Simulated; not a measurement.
# Optical response of YbAs, part 2 of 2

What colour and refractive index does YbAs have at this level of theory?

DFT, PBE, plane-wave PAW, default files, scalar-relativistic, independent-particle optical response without local fields.

So far. Step 2 (Ground state and bands): There are states at the Fermi level within the smearing, so the occupations stay smeared and the carriers get a Drude term. The cell is left with a pressure of 3.6 GPa, as it stands unrelaxed at this level.

## Step 3: Spectrum

The spectrum is a sum over vertical transitions between filled and empty bands at the fixed density, so many empty bands are needed.

This step: DFT, PBE, plane-wave PAW, default files, scalar-relativistic, independent-particle optical response without local fields.

Contents of input.yaml:

```yaml
crystal:
  lattice:
    - [0.0, 2.849, 2.849]
    - [2.849, 0.0, 2.849]
    - [2.849, 2.849, 0.0]
  atoms:
    - { symbol: Yb, position: [0.0, 0.0, 0.0] }
    - { symbol: As, position: [0.5, 0.5, 0.5] }
kpoints:
  mp_grid: { grid: [9, 9, 9] }
scf:
  occupations: { method: fermi_dirac, width: 0.1 }
hamiltonian:
  xc: pbe
  pseudopotentials: { kind: paw }
output:
  optics:
    e_range: [0, 40]
    de: 0.05
    sigma: 0.2
    drude_damping: 0.2
    nscf_kmesh: { grid: [12, 12, 12] }
    bands: auto
```

The run is started by

```sh
$ dft run input.yaml --threads 2 --pin off --max-ram 5120MiB --backend cpu --events-out ev --progress --plain --runs-dir out
```

Numbers of over 12 decimals in the logs are rounded to 6 here.

What it wrote:

```text
[...]
Crystal: 2 atoms, lattice volume = 46.250 Å³
Basis set: ecut = 420 eV, 893 PW (Γ)
Bands: 24, of which v1, the nominal top of the filled ones, is band 20 counted from 1 (19 counted from 0)
Symmetry: 48 space group operations
[...]
k-points: 35 of 729
[...]
SCF iter   1: F=—  HF=-18653.458770 eV  |F-HF|=—  |Δ(HF+E_count)|=         —  Δρ=5.70e-3  dr2=1.47e-2  ethr=1.77e-3  ⟨swp⟩=5.3  Hψ=3481  notcnv=0
[...]
SCF iter  11: F=-18653.455526 eV  HF=-18653.455526 eV  |F-HF|=0.00e0  |Δ(HF+E_count)|=  3.64e-12  Δρ=3.47e-8  dr2=5.53e-13  ethr=1.00e-12  ⟨swp⟩=3.7  Hψ=2657  notcnv=0
SCF 1 converged in 11 iterations: F = -18653.455526 eV  dr2 = 5.53e-13
[...]
NSCF: frozen V_eff on 72 k-points
output.optics: what the bands over the 85 summed would add to eps1, eps2 and the energy-loss function is held between a lower and an upper bound (4 Lanczos steps). eps1, eps2 and their loss function (loss_summed_bands) are given on every row as the summed bands alone make them. Along an axis, on a row where the two bounds hold the loss function to about 1 % of the greater of itself and 0.5 % of |1/eps|, its cell (loss_completed) is given, with the completed eps1 and eps2 that it is formed of (a cell that is left empty reads nan in the table and null in the record). The two bounds hold it so along every axis on all 800 rows up to 40.000 eV. [rest of the remark cut]
SCF converged after 11 iterations
Free energy (F): -18653.455526 eV
[...]
Internal energy: -18653.316766 eV  (E = F + TS)
E sigma→0 (E₀):  -18653.386146 eV
Entropy (-TS):   -0.138760 eV (-69.380 meV/atom)
Fermi energy:    12.368851 eV
[...]
--- Band table (eV; the first three rows and the last of 35) ---
  k-point 0: bands = [... 16 lower, 11.9237, 13.9180, 13.9180, 13.9180, 15.2263, 15.2263, 15.2263, 16.2487]
  k-point 1: bands = [... 16 lower, 11.9240, 12.8813, 13.3332, 13.3332, 15.4852, 15.5201, 15.5201, 17.0159]
  k-point 2: bands = [... 16 lower, 11.9248, 12.0853, 12.5353, 12.5353, 15.6746, 16.1484, 16.1484, 18.5731]
  k-point 34: bands = [... 16 lower, 11.8841, 11.8852, 11.9462, 12.0331, 16.2265, 16.8899, 17.6736, 19.2175]
```

Run time: 52 s. Hardware: 2 threads of Arm Neoverse V1, shared host; peak memory 1.2 GiB; 92 s of CPU time.

Read-outs, printed or worked out from the files:

| Property | Result |
| --- | --- |
| main peak of the optical conductivity above 1 eV, first axis | 30.15 eV |
| centre of weight of the strongest loss peak in the window | 16.87 eV |
| Drude plasma energy, first axis | 4.334 eV |
| bands summed | 85 |
| spectra valid up to | 59.8519 eV |
| program's estimate of the k-sum error in Im epsilon | 0.12 % |
| electrons in the f-sum | 21.59 |

The Im ε, any direction has structure finer than the step of the table below, so its rows give means over 2 eV, whole bins alone (the curve runs from 0.3 to 40 eV). Peaks (eV: height): 2.0: 8.53, 6.2: 9.33, 29.2: 2.32, 30.1: 2.49.

The Im ε, any direction by photon energy; means over each step:

| photon energy (eV) | Im ε, any direction |
| --- | --- |
| 2 | 8.56 |
| 4 | 5.98 |
| 6 | 8.30 |
| 8 | 5.17 |
| 10 | 1.86 |
| 12 | 1.02 |
| 14 | 0.791 |
| 16 | 0.580 |
| 18 | 0.208 |
| 20 | 0.149 |
| 22 | 0.112 |
| 24 | 0.194 |
| 26 | 0.481 |
| 28 | 1.33 |
| 30 | 1.60 |
| 32 | 0.328 |
| 34 | 0.603 |
| 36 | 0.253 |
| 38 | 0.225 |

Table of Re ε, any direction by photon energy:

photon energy (eV), Re ε, any direction and a bar from the least value:
```
        1        -14 
        2          2 ##########################
        3          2 ##########################
        4          4 ##############################
        5          4 ##############################
        6          1 #########################
        7         -1 ######################
        8         -3 ##################
        9         -3 ##################
       10         -2 ####################
       11         -1 #####################
       12          0 ######################
       13          0 ######################
       14          0 ######################
       15          0 #######################
       16          0 #######################
       17          0 #######################
       18          0 #######################
       19          1 ########################
       20          1 ########################
       21          1 ########################
       22          1 ########################
       23          1 #########################
       24          1 #########################
       25          1 #########################
       26          2 #########################
       27          2 #########################
       28          2 ##########################
       29          1 #########################
       30          1 ########################
       31          0 ######################
       32          0 #######################
       33          1 ########################
       34          1 ########################
       35          0 #######################
       36          0 #######################
       37          1 ########################
       38          1 ########################
       39          1 ########################
       40          1 ########################
```

Values under 1 per cm are given as 1. The absorption coefficient, any direction by photon energy:

photon energy (eV), log10 absorption coefficient, any direction (1/cm) and a bar from the least value:
```
     1.00        5.7 ##############
     2.00        5.6 ############
     3.00        5.6 #############
     4.00        5.7 ##############
     5.00        5.9 ###################
     6.00        6.1 #######################
     7.00        6.1 ########################
     8.00        6.2 ##########################
     9.00        6.2 ##########################
    10.00        6.2 #########################
    11.00        6.1 #######################
    12.00        6.0 ######################
    13.00        6.0 #####################
    14.00        6.0 ######################
    15.00        5.9 ##################
    16.00        6.0 #####################
    17.00        5.8 ################
    18.00        5.4 #########
    19.00        5.3 ######
    20.00        5.3 #####
    21.00        5.3 #####
    22.00        5.0 
    23.00        5.1 ##
    24.00        5.3 #####
    25.00        5.4 ########
    26.00        5.7 ##############
    27.00        5.9 ##################
    28.00        6.1 ########################
    29.00        6.4 #############################
    30.00        6.4 ##############################
    31.00        6.3 #############################
    32.00        6.0 #####################
    33.00        5.3 ######
    34.00        6.3 ###########################
    35.00        6.1 #######################
    36.00        5.8 #################
    37.00        5.6 ###########
    38.00        5.8 ################
    39.00        5.8 ################
    40.00        5.6 ############
```

Refractive index n and extinction k against photon energy:

| photon energy (eV) | n | k |
| --- | --- | --- |
| 1 | 2.49 | 4.47 |
| 2 | 2.32 | 1.83 |
| 3 | 2.02 | 1.38 |
| 4 | 2.39 | 1.21 |
| 5 | 2.58 | 1.49 |
| 6 | 2.31 | 1.98 |
| 7 | 1.76 | 1.92 |
| 8 | 1.22 | 2.08 |
| 9 | 0.913 | 1.89 |
| 10 | 0.707 | 1.50 |
| 11 | 0.411 | 1.05 |
| 12 | 0.680 | 0.921 |
| 13 | 0.598 | 0.744 |
| 14 | 0.522 | 0.763 |
| 15 | 0.610 | 0.493 |
| 16 | 0.513 | 0.604 |
| 17 | 0.460 | 0.332 |
| 18 | 0.634 | 0.151 |
| 19 | 0.735 | 0.110 |
| 20 | 0.829 | 0.0887 |
| 21 | 0.900 | 0.0889 |
| 22 | 0.951 | 0.0497 |
| 23 | 1.08 | 0.0567 |
| 24 | 1.07 | 0.0731 |
| 25 | 1.20 | 0.0982 |
| 26 | 1.29 | 0.187 |
| 27 | 1.33 | 0.275 |
| 28 | 1.43 | 0.454 |
| 29 | 1.36 | 0.765 |
| 30 | 1.27 | 0.816 |
| 31 | 0.545 | 0.681 |
| 32 | 0.519 | 0.314 |
| 33 | 0.797 | 0.0637 |
| 34 | 0.977 | 0.541 |
| 35 | 0.643 | 0.351 |
| 36 | 0.653 | 0.172 |
| 37 | 0.776 | 0.0963 |
| 38 | 0.780 | 0.152 |
| 39 | 0.805 | 0.150 |
| 40 | 0.814 | 0.0937 |

The loss function −Im 1/ε at q → 0, any direction has structure finer than the step of the table below, so its rows give means over 1 eV, whole bins alone (the curve runs from 0.3 to 40 eV). Peaks (eV: height): 14.8: 1.80, 17.1: 3.03, 29.6: 0.787, 31.6: 2.52, 35.4: 1.73.

Loss function −Im 1/ε at q → 0, any direction against energy loss; means over each step:

| energy loss (eV) | loss function −Im 1/ε at q → 0, any direction |
| --- | --- |
| 1 | 0.0338 |
| 2 | 0.132 |
| 3 | 0.140 |
| 4 | 0.114 |
| 5 | 0.0997 |
| 6 | 0.107 |
| 7 | 0.140 |
| 8 | 0.159 |
| 9 | 0.192 |
| 10 | 0.236 |
| 11 | 0.531 |
| 12 | 0.739 |
| 13 | 0.954 |
| 14 | 1.16 |
| 15 | 1.51 |
| 16 | 1.68 |
| 17 | 2.67 |
| 18 | 1.20 |
| 19 | 0.557 |
| 20 | 0.298 |
| 21 | 0.234 |
| 22 | 0.123 |
| 23 | 0.113 |
| 24 | 0.134 |
| 25 | 0.112 |
| 26 | 0.170 |
| 27 | 0.217 |
| 28 | 0.267 |
| 29 | 0.396 |
| 30 | 0.527 |
| 31 | 1.39 |
| 32 | 2.22 |
| 33 | 0.383 |
| 34 | 0.726 |
| 35 | 1.61 |
| 36 | 1.12 |
| 37 | 0.487 |
| 38 | 0.572 |
| 39 | 0.513 |

From ε follow the optical constants at some laser and lamp lines:

| wavelength (nm) | n | k | R (%) | 1/α |
| --- | --- | --- | --- | --- |
| 633 | 2.33 | 1.788 | 34.7 | 28 nm |
| 532 | 2.13 | 1.727 | 33.3 | 25 nm |
| 450 | 2.11 | 1.590 | 30.8 | 23 nm |
| 405 | 2.04 | 1.315 | 25.6 | 25 nm |
| 365 | 2.24 | 1.201 | 24.9 | 24 nm |
| 308 | 2.39 | 1.209 | 26.2 | 20 nm |
| 193 | 1.95 | 2.215 | 42.7 | 6.9 nm |

In reflection the computed colour is grey: x = 0.325, y = 0.342, luminous reflectivity 34 %.

## Step 4: Outcome

```
gap on the path                                                       : 0 eV
main peak of the optical conductivity above 1 eV, first axis          : 30.2 eV
Drude plasma energy, first axis                                       : 4.33 eV
centre of weight of the strongest loss peak in the window, first axis : 16.9 eV
```

What this shows: At this level (PBE, independent particles) YbAs is a metal with a Drude plasma energy of 4.3 eV; it reflects 35 % at 550 nm. Along x the bare Drude plasma energy is 4.3 eV; Re ε first rises through zero at 1.69 eV, far lower, because interband transitions screen the carriers. Im ε is 5.3 there, so the loss peak at that energy is weak. The strongest loss structure up to 40 eV has its centre of weight at 16.9 eV; a free-electron gas of the 21.6 electrons in the f-sum would put its plasmon at 25.4 eV. In reflection the computed colour is grey: x = 0.325, y = 0.342, luminous reflectivity 34 %. In the base run ε includes the program's bounded estimate of what the bands above those summed add. The carriers' damping of 0.2 eV is typed, not computed; at 0.8 eV the carriers give 28 % of Im ε along the first axis; the rest comes from the sum over bands, which at low energy also holds close bands and the noise of the mesh. Open f shells are treated without a Hubbard term, which puts f bands too near the Fermi level. Spin-orbit coupling is left out although heavy atoms are present. The Fermi-Dirac width of 0.1 eV acts as an electron temperature of 1200 K in the carriers' term.

[Logs are printed without paths, hosts, clocks, repeated set-up lines and the standing remarks that a program may print on its own settings, such as how far it seeks lower states.]

[Hosts, paths, dates, database ids (printed as entryN), source tags and the programs' standing remarks are cut or masked in the printed files.]
